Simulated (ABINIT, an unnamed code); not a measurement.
AlGaN2 (P-4m2), treated twice.

It takes space group P-4m2 (No. 115, tetragonal). Conventional cell: a = 3.141 Å, b = 3.141 Å, c = 4.424 Å, α = 90.00°, β = 90.00°, γ = 90.00°. Al has 4 N at 1.89 Å nearest. Nearest to Ga lie 4 N at 1.95 Å. Nearest to N lie 2 Al at 1.89 Å and 2 Ga at 1.95 Å. Farther neighbours and most contacts between anions are not listed.

```xyz
4
Lattice="3.1409 0.0000 0.0000 0.0000 3.1409 0.0000 0.0000 0.0000 4.4238" Properties=species:S:1:pos:R:3 pbc="T T T"
Al    1.5704    1.5704    2.2119
Ga    0.0000    0.0000    0.0000
N     1.5704    0.0000    3.2660
N     0.0000    1.5704    1.1579
```

The cell and positions are those that the Materials Project relaxed with its own functionals (PBE, PBE+U or r2SCAN), kept fixed.

The first (ABINIT, G0W0 on LDA, norm-conserving files, 4×4×2 mesh, 45 bands, screening to 114.3 eV, Godby-Needs plasmon pole) moved the gap on the mesh from 2.87 eV to 4.18 eV.

**Question.** What gap does the second give (ABINIT, G0W0 on LDA, norm-conserving files, 4×4×2 mesh, 45 bands, screening to 114.3 eV, Engel-Farid plasmon pole)?

4.15 eV, that is −0.03 eV from the first. These two treatments agree here; that need not hold for other pole counts or grids.

In the G0W0 run levels were corrected at 1 k point alone, so a gap called «on the mesh» is the least over those, and an edge elsewhere would be missed.

The 4×4×2 mesh is coarse for this cell, which bears on the long-range parts of exchange and screening.

Measured cost of this study's runs, whether or not they are used above (ABINIT, LDA, AlGaN2, 4 atoms, cutoff 45 Ha), all on 4 MPI ranks of Arm Neoverse V1, shared host:

| run | k-mesh | bands | screening cutoff | frequencies | runs | wall time |
| --- | --- | --- | --- | --- | --- | --- |
| SCF | 6×6×6 | – | – | – | 1 | 43 s |
| states at fixed density | 4×4×2 | 95 | – | – | 1 | 37 s |
| screening | 4×4×2 | 45 | 4.2 Ha | plasmon pole | 1 | 16 s |
| G0W0 self-energy | 4×4×2 | 45 | 4.2 Ha | plasmon pole | 2 | 4 to 4.1 s each |

Each time is that of one step. Some steps read the files of earlier runs, which need not all be listed here.

[Paths, hosts, dates, memory and timing lines, banners, echoed tables and standing remarks are left out of the program output.]

[Logs are printed without paths, hosts, clocks, repeated set-up lines and the standing remarks that a program may print on its own settings, such as how far it seeks lower states.]

[Runs of the session that timed out or met a known fault of the program may be left out.]

[Hosts, paths, dates, database ids (printed as entryN), source tags and the programs' standing remarks are cut or masked in the printed files.]

[G0W0 gaps are taken among the corrected bands and points alone; a level outside them can change the order at an edge.]

[Where the unnamed code stands beside ABINIT at settings called matched, ABINIT's density can come from a denser mesh and the files from another edition; pairs whose starting gaps differed by over 0.03 eV were left out, so agreement reads better than it is.]
